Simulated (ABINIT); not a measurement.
**AlP (F-43m): G0W0 with ABINIT, start to end**

Wanted: ground state, empty states, screening and self-energy for AlP (F-43m).

Program: ABINIT 10.8.3. Level of theory: PBE and many-body steps on it, plane waves. Results are calculated unless marked as measured.

## Step 1: The structure

It takes space group F-43m (No. 216, cubic). The conventional cell has a = 5.473 Å, b = 5.473 Å, c = 5.473 Å, α = 90.00°, β = 90.00°, γ = 90.00°. Al has 4 P at 2.37 Å nearest. Nearest to P lie 4 Al at 2.37 Å. Farther neighbours are not listed.

The cell and positions are those that the Materials Project relaxed with its own functionals (PBE, PBE+U or r2SCAN), kept fixed.

## Step 2: Ground state

This step: ABINIT 10.8.3; DFT, PBE, plane waves, norm-conserving pseudopotentials.

The ground-state density comes first.

Input file run.abi:

```
acell 3*1.0 Angstrom
rprim 
  -0.000000000000 2.736483713000 2.736483713000
  2.736483713000 -0.000000000000 2.736483713000
  2.736483713000 2.736483713000 -0.000000000000
ntypat 2
znucl 13 15
natom 2
typat 1 2
xred 
  0.000000000000 0.000000000000 0.000000000000
  0.750000000000 0.750000000000 0.750000000000
pp_dirpath "pseudos"
pseudos "Al.upf, P.upf"
ecut 18
ngkpt 6 6 6
nshiftk 1
shiftk 0 0 0
kptopt 1
chksymbreak 0
nband 9
occopt 1
tolvrs 1e-10
nstep 60
prtwf 0
indata_prefix "in"
outdata_prefix "out"
tmpdata_prefix "tmp"
```

Launch:

```console
$ OMP_NUM_THREADS=1 mpirun -n 4 abinit run.abi > log
```

Numbers of over 12 decimals in the logs are rounded to 6 here.

The program printed:

```text
.Version 10.8.3 of ABINIT. v10.8.2 released Aug 2026.

 Symmetries : space group F-4 3 m (#216); Bravais cF (face-center cubic)
================================================================================
 Values of the parameters that define the memory need of the present run
     intxc =       0    ionmov =       0      iscf =       7    lmnmax =       6
     lnmax =       6     mgfft =      30  mpssoang =       3    mqgrid =    3001
     natom =       2  nloc_mem =       1    nspden =       1   nspinor =       1
    nsppol =       1      nsym =      24    n1xccc =    2501    ntypat =       2
    occopt =       1   xclevel =       2
-    mband =           9        mffmem =           1         mkmem =           4
       mpw =        1018          nfft =       27000          nkpt =          16
================================================================================
  Rough estimation (10% accuracy) of disk space for files :
================================================================================

--------------------------------------------------------------------------------
------------- Echo of variables that govern the present computation ------------
--------------------------------------------------------------------------------
 -outvars: echo values of preprocessed input variables --------
            acell      1.8897261259E+00  1.8897261259E+00  1.8897261259E+00 Bohr

      chksymbreak           0
             ecut      1.80000000E+01 Hartree
-          fftalg         312

              ixc     -101130
              kpt      0.00000000E+00  0.00000000E+00  0.00000000E+00
                       1.66666667E-01  0.00000000E+00  0.00000000E+00
                       3.33333333E-01  0.00000000E+00  0.00000000E+00
                       5.00000000E-01  0.00000000E+00  0.00000000E+00
                       1.66666667E-01  1.66666667E-01  0.00000000E+00
                       3.33333333E-01  1.66666667E-01  0.00000000E+00
                       5.00000000E-01  1.66666667E-01  0.00000000E+00
                      -3.33333333E-01  1.66666667E-01  0.00000000E+00
                      -1.66666667E-01  1.66666667E-01  0.00000000E+00
   [... 5 further rows ...]
                      -3.33333333E-01  3.33333333E-01  1.66666667E-01
                      -3.33333333E-01  5.00000000E-01  1.66666667E-01
         kptrlatt        6    0    0      0    6    0      0    0    6
          kptrlen      4.38791275E+01
P           mkmem           4
            natom           2
            nband           9
            ngfft          30      30      30
             nkpt          16
            nstep          60
             nsym          24
           ntypat           2
              occ      2.000000  2.000000  2.000000  2.000000  0.000000  0.000000
[...]
prtwf           0
            rprim     -0.0000000000E+00  2.7364837130E+00  2.7364837130E+00
[...]
spgroup         216

           tolvrs      1.00000000E-10

             xred      0.0000000000E+00  0.0000000000E+00  0.0000000000E+00
[...]
znucl       13.00000   15.00000

================================================================================

 chkinp: Checking input parameters for consistency.

================================================================================
== DATASET  1 ==================================================================
-   mpi_nproc: 4, omp_nthreads: 1 (-1 if OMP is not activated)

--- !DatasetInfo
iteration_state: {dtset: 1, }
dimensions: {natom: 2, nkpt: 16, mband: 9, nsppol: 1, nspinor: 1, nspden: 1, mpw: 1018, }
cutoff_energies: {ecut:  18.0, pawecutdg:  -1.0, }
electrons: {nelect:   8.00000000E+00, charge:   0.00000000E+00, occopt:   1.00000000E+00, tsmear:   1.00000000E-02, }

 Real(R)+Recip(G) space primitive vectors, cartesian coordinates (Bohr,Bohr^-1):
 R(1)=  0.0000000  5.1712048  5.1712048  G(1)= -0.0966893  0.0966893  0.0966893
 R(2)=  5.1712048  0.0000000  5.1712048  G(2)=  0.0966893 -0.0966893  0.0966893
 R(3)=  5.1712048  5.1712048  0.0000000  G(3)=  0.0966893  0.0966893 -0.0966893
 Unit cell volume ucvol=  2.7657008E+02 bohr^3
 Angles (23,13,12)=  6.00000000E+01  6.00000000E+01  6.00000000E+01 degrees

 getcut: wavevector=  0.0000  0.0000  0.0000  ngfft=  30  30  30
         ecut(hartree)=     18.000   => boxcut(ratio)=   2.15028

--- Pseudopotential description ------------------------------------------------
- Al Generated using ONCVPSP code by D. R. Hamann
- 13.00000   3.00000  171031                  znucl, zion, pspdat
12 -101130 2 -1 1876                          pspcod,pspxc,lmax,lloc,mmax
     nproj     2     2     2
  pspatm : epsatm=    4.08140545
         --- l  ekb(1:nproj) -->
[...]
pspatm: atomic psp has been read  and splines computed

- P Generated using ONCVPSP code by D. R. Hamann
- 15.00000   5.00000  171031                  znucl, zion, pspdat
12 -101130 2 -1 1298                          pspcod,pspxc,lmax,lloc,mmax
     nproj     2     2     2
  pspatm : epsatm=    8.05910421
         --- l  ekb(1:nproj) -->
[...]
2   -3.154982   -0.827415
 pspatm: atomic psp has been read  and splines computed

   9.71240773E+01                                ecore*ucvol(ha*bohr**3)
--------------------------------------------------------------------------------

_setup2: Arith. and geom. avg. npw (full set) are    1007.847    1007.817

================================================================================

--- !BeginCycle
iteration_state: {dtset: 1, }
solver: {iscf: 7, nstep: 60, nline: 4, wfoptalg: 0, }
tolerances: {tolvrs: 1.00E-10, }

     iter   Etot(hartree)      deltaE(h)  residm     vres2
 ETOT  1  -9.271595    -9.272E+00 2.919E-02 3.310E+01
 ETOT  2  -9.287812    -1.622E-02 1.366E-03 1.595E+00
 ETOT  3  -9.288314    -5.019E-04 4.951E-04 1.189E-02
 ETOT  4  -9.288316    -1.892E-06 6.503E-05 9.839E-04
 ETOT  5  -9.288316    -1.088E-07 3.692E-05 4.285E-05
 ETOT  6  -9.288316    -3.506E-09 8.084E-05 2.728E-07
 ETOT  7  -9.288316    -2.039E-11 1.120E-05 4.872E-09
 ETOT  8  -9.288316    -3.695E-13 9.513E-05 2.872E-10
 ETOT  9  -9.288316    -3.020E-14 1.164E-05 5.557E-12

 At SCF step    9       vres2   =  5.56E-12 < tolvrs=  1.00E-10 =>converged.

 Cartesian components of stress tensor (hartree/bohr^3)
  sigma(1 1)= -5.35256557E-05  sigma(3 2)=  0.00000000E+00
  sigma(2 2)= -5.35256557E-05  sigma(3 1)=  0.00000000E+00
  sigma(3 3)= -5.35256557E-05  sigma(2 1)=  0.00000000E+00

--- !ResultsGS
iteration_state: {dtset: 1, }
comment   : Summary of ground state results
lattice_vectors:
- [ -0.0000000,   5.1712048,   5.1712048, ]
- [  5.1712048,  -0.0000000,   5.1712048, ]
- [  5.1712048,   5.1712048,  -0.0000000, ]
lattice_lengths: [   7.31319,    7.31319,    7.31319, ]
lattice_angles: [ 60.000,  60.000,  60.000, ] # degrees, (23, 13, 12)
lattice_volume:   2.7657008E+02
convergence: {deltae: -3.020E-14, res2:  5.557E-12, residm:  1.164E-05, diffor: null, }
etotal    :  -9.28831606E+00
entropy   :   0.00000000E+00
fermie    :   1.38700352E-01
cartesian_stress_tensor: # hartree/bohr^3
- [ -5.35256557E-05,   0.00000000E+00,   0.00000000E+00, ]
- [  0.00000000E+00,  -5.35256557E-05,   0.00000000E+00, ]
- [  0.00000000E+00,   0.00000000E+00,  -5.35256557E-05, ]
pressure_GPa:   1.5748E+00
xred      :
- [  0.0000E+00,   0.0000E+00,   0.0000E+00, Al]
- [  7.5000E-01,   7.5000E-01,   7.5000E-01,  P]
cartesian_forces: # hartree/bohr
- [ -0.00000000E+00,  -0.00000000E+00,  -0.00000000E+00, ]
- [ -0.00000000E+00,  -0.00000000E+00,  -0.00000000E+00, ]
force_length_stats: {min:   0.00000000E+00, max:   0.00000000E+00, mean:   0.00000000E+00, }

 Integrated electronic density in atomic spheres:
 ------------------------------------------------
 Atom  Sphere_radius  Integrated_density
    1        2.00000          0.92277139
    2        2.00000          2.87110995
================================================================================

 ----iterations are completed or convergence reached----

 Mean square residual over all n,k,spin=   13.520E-08; max=  11.636E-06
 reduced coordinates (array xred) for    2 atoms
       0.000000000000      0.000000000000      0.000000000000
       0.750000000000      0.750000000000      0.750000000000
 rms dE/dt=  0.0000E+00; max dE/dt=  0.0000E+00; dE/dt below (all hartree)
    1       0.000000000000      0.000000000000      0.000000000000
    2       0.000000000000      0.000000000000      0.000000000000

 cartesian coordinates (angstrom) at end:
    1      0.000000     0.000000     0.000000
    2      4.104726     4.104726     4.104726

 cartesian forces (hartree/bohr) at end:
    1     -0.000000    -0.000000    -0.000000
    2     -0.000000    -0.000000    -0.000000
 frms,max,avg= 0.0000000E+00 0.0000000E+00   0.000E+00  0.000E+00  0.000E+00 h/b

 cartesian forces (eV/Angstrom) at end:
    1     -0.000000    -0.000000    -0.000000
    2     -0.000000    -0.000000    -0.000000
 frms,max,avg= 0.0000000E+00 0.0000000E+00   0.000E+00  0.000E+00  0.000E+00 e/A
 length scales=  1.889726125908  1.889726125908  1.889726125908 bohr
              =  1.000000000000  1.000000000000  1.000000000000 angstroms
 prteigrs : about to open file out_EIG
 Fermi (or HOMO) energy (hartree) =   0.13870   Average Vxc (hartree)=  -0.33197
 Eigenvalues (hartree) for nkpt=  16  k points:
 kpt#   1, nband=  9, wtk=  0.00463, kpt=  0.0000  0.0000  0.0000 (reduced coord)
  -0.28277    0.13870    0.13870    0.13870    0.25714    0.30584    0.30584    0.30584
   0.46234
 prteigrs : prtvol=0 or 1, do not print more k-points.

--- !EnergyTerms
iteration_state     : {dtset: 1, }
comment             : Components of total free energy in Hartree
kinetic             :  3.38843243021806E+00
hartree             :  9.28254926937740E-01
xc                  : -3.14767749432596E+00
Ewald energy        : -8.69929725170264E+00
psp_core            :  3.51173475061541E-01
local_psp           : -3.51365468136581E+00
non_local_psp       :  1.40445253810723E+00
total_energy        : -9.28831605706985E+00
total_energy_eV     : -2.52747955803675E+02
band_energy         : -1.92329698213382E-01

 Cartesian components of stress tensor (hartree/bohr^3)
  sigma(1 1)= -5.35256557E-05  sigma(3 2)=  0.00000000E+00
  sigma(2 2)= -5.35256557E-05  sigma(3 1)=  0.00000000E+00
  sigma(3 3)= -5.35256557E-05  sigma(2 1)=  0.00000000E+00

-Cartesian components of stress tensor (GPa)         [Pressure=  1.5748E+00 GPa]
- sigma(1 1)= -1.57477916E+00  sigma(3 2)=  0.00000000E+00
- sigma(2 2)= -1.57477916E+00  sigma(3 1)=  0.00000000E+00
- sigma(3 3)= -1.57477916E+00  sigma(2 1)=  0.00000000E+00

== END DATASET(S) ==============================================================
================================================================================

 -outvars: echo values of variables after computation  --------
           etotal     -9.2883160571E+00
            nband           9
             nkpt          16
          spgroup         216
 [... the other variables as echoed above ...]

 Calculation completed.
```

It took 3.5 s on 4 MPI ranks of Arm Neoverse V1, shared host; peak memory 0.24 GiB; 14 s of CPU time.

This step gave:

* total energy: -252.7480 eV
* gap: 1.588 eV
* k of the valence top: 0, 0, 0
* k of the conduction bottom: 0.5, 0.5, 0
* least direct gap: 3.223 eV
* pressure: 1.575 GPa

The gap is indirect, with the least direct gap 1.64 eV higher.

The cutoff was set for levels, not for stress, so the pressure can be off by some GPa.

(Part 1 of 3 ends here.)

[Paths, hosts, dates, memory and timing lines, banners, echoed tables and standing remarks are left out of the program output.]

[Logs are printed without paths, hosts, clocks, repeated set-up lines and the standing remarks that a program may print on its own settings, such as how far it seeks lower states.]

[Runs of the session that timed out or met a known fault of the program may be left out.]

[Hosts, paths, dates, database ids (printed as entryN), source tags and the programs' standing remarks are cut or masked in the printed files.]

[G0W0 gaps are taken among the corrected bands and points alone; a level outside them can change the order at an edge.]

[Where the unnamed code stands beside ABINIT at settings called matched, ABINIT's density can come from a denser mesh and the files from another edition; pairs whose starting gaps differed by over 0.03 eV were left out, so agreement reads better than it is.]
